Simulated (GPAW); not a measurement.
SiS2 (I-42d), Si K edge of atom 5, with 4 S at 2.13 Å (distorted tetrahedral, site symmetry -4). Method: GPAW, LDA, full core hole (charged cell), 6-atom cell with 5.4 Å between holes, 5×5×5 k points, dipole transitions, Gaussian full width 0.9 eV up to 4 eV, rising linearly to 3.5 eV at 25 eV.

```xyz
6
Lattice="-2.7100 2.7100 4.3590 2.7100 -2.7100 4.3590 2.7100 2.7100 -4.3590" Properties=species:S:1:pos:R:3 pbc="T T T"
S     4.0650    1.2314   -1.0897
S     1.4786    1.3550    5.4487
S    -1.3550    1.4786    3.2692
S     1.2314    1.3550    1.0897
Si    0.0000    2.7100    2.1795
Si    0.0000    0.0000    0.0000
```

Energy from the lowest empty level; a common scale on which the isotropic spectrum has a mean of 1 over the first 20 eV.

| E (eV) | curve 1 | curve 2 |
| --- | --- | --- |
| -2.0 | 0.00 | 0.00 |
| -1.4 | 0.00 | 0.00 |
| -0.8 | 0.00 | 0.00 |
| -0.2 | 0.12 | 0.07 |
| 0.4 | 0.95 | 0.49 |
| 1.0 | 2.58 | 2.06 |
| 1.6 | 4.54 | 3.78 |
| 2.2 | 3.07 | 2.80 |
| 2.8 | 1.27 | 1.39 |
| 3.4 | 1.69 | 1.06 |
| 4.0 | 1.01 | 1.12 |
| 4.6 | 0.37 | 1.41 |
| 5.2 | 0.31 | 0.98 |
| 5.8 | 0.31 | 0.62 |
| 6.4 | 0.33 | 0.62 |
| 7.0 | 0.39 | 0.69 |
| 7.6 | 0.50 | 0.77 |
| 8.2 | 0.61 | 0.84 |
| 8.8 | 0.75 | 0.81 |
| 9.4 | 0.85 | 0.79 |
| 10.0 | 0.83 | 0.81 |
| 10.6 | 0.83 | 0.82 |
| 11.2 | 0.89 | 0.79 |
| 11.8 | 0.97 | 0.75 |
| 12.4 | 1.03 | 0.72 |
| 13.0 | 1.03 | 0.71 |
| 13.6 | 0.94 | 0.70 |
| 14.2 | 0.80 | 0.72 |
| 14.8 | 0.68 | 0.75 |
| 15.4 | 0.61 | 0.79 |
| 16.0 | 0.59 | 0.82 |
| 16.6 | 0.62 | 0.82 |
| 17.2 | 0.66 | 0.79 |
| 17.8 | 0.70 | 0.74 |
| 18.4 | 0.75 | 0.71 |
| 19.0 | 0.79 | 0.71 |
| 19.6 | 0.80 | 0.73 |
| 20.2 | 0.79 | 0.75 |
| 20.8 | 0.76 | 0.76 |
| 21.4 | 0.72 | 0.76 |
| 22.0 | 0.68 | 0.76 |
| 22.6 | 0.63 | 0.75 |
| 23.2 | 0.58 | 0.73 |
| 23.8 | 0.54 | 0.71 |
| 24.4 | 0.51 | 0.70 |
| 25.0 | 0.51 | 0.69 |
| 25.6 | 0.51 | 0.68 |
| 26.2 | 0.52 | 0.66 |
| 26.8 | 0.53 | 0.63 |
| 27.4 | 0.54 | 0.59 |
| 28.0 | 0.55 | 0.56 |
| 28.6 | 0.57 | 0.53 |
| 29.2 | 0.60 | 0.51 |
| 29.8 | 0.63 | 0.51 |
| 30.4 | 0.66 | 0.51 |

Question: The curves are for the electric vector along different Cartesian axes of the cell as given, averaged over the symmetry-equivalent atoms. Which is which?

Curve 1: along z (c), main maxima 1.7 eV (4.57), 3.5 eV (1.72) and 12.7 eV (1.04). Curve 2: along x (⊥ c) (the other in-plane axis gives the same curve within 3 %), main maxima 1.7 eV (3.85), 4.6 eV (1.41) and 8.3 eV (0.84). A K edge sees empty p states on the absorber. Each direction probes the empty orbitals that point along it. The holes are only 5.4 Å apart, so the shape is probably not converged with cell size; no larger cell was run here. The mesh is coarse (0.29 Å⁻¹ between points), so small maxima may be mesh ripples.

Wall times of the underlying runs (GPAW, LDA, SiS2, 6 atoms, cutoff 430 eV), all on 2 MPI ranks of Arm Neoverse V1, shared host:

| run | k-mesh | spectrum's k-mesh | empty bands | core hole | wall time |
| --- | --- | --- | --- | --- | --- |
| SCF | 7×7×7 | – | – | – | 33 s |
| core-level spectrum | 4×4×4 | 5×5×5 | 79 | FCH | 73 s |

[Banner, clock and machine lines of the logs are left out without a mark of their own.]

[Logs are printed without paths, hosts, clocks, repeated set-up lines and the standing remarks that a program may print on its own settings, such as how far it seeks lower states.]

[Hosts, paths, dates, database ids (printed as entryN), source tags and the programs' standing remarks are cut or masked in the printed files.]

[Lists of maxima count a maximum above −3 eV only where it reaches 4 % of the highest in the window and stands out from its surroundings by 2 % of it (1.5 % where it reaches 55 %); shoulders and weaker maxima are passed over, and of the rest the first, up to two pre-edge ones and the few strongest are named.]
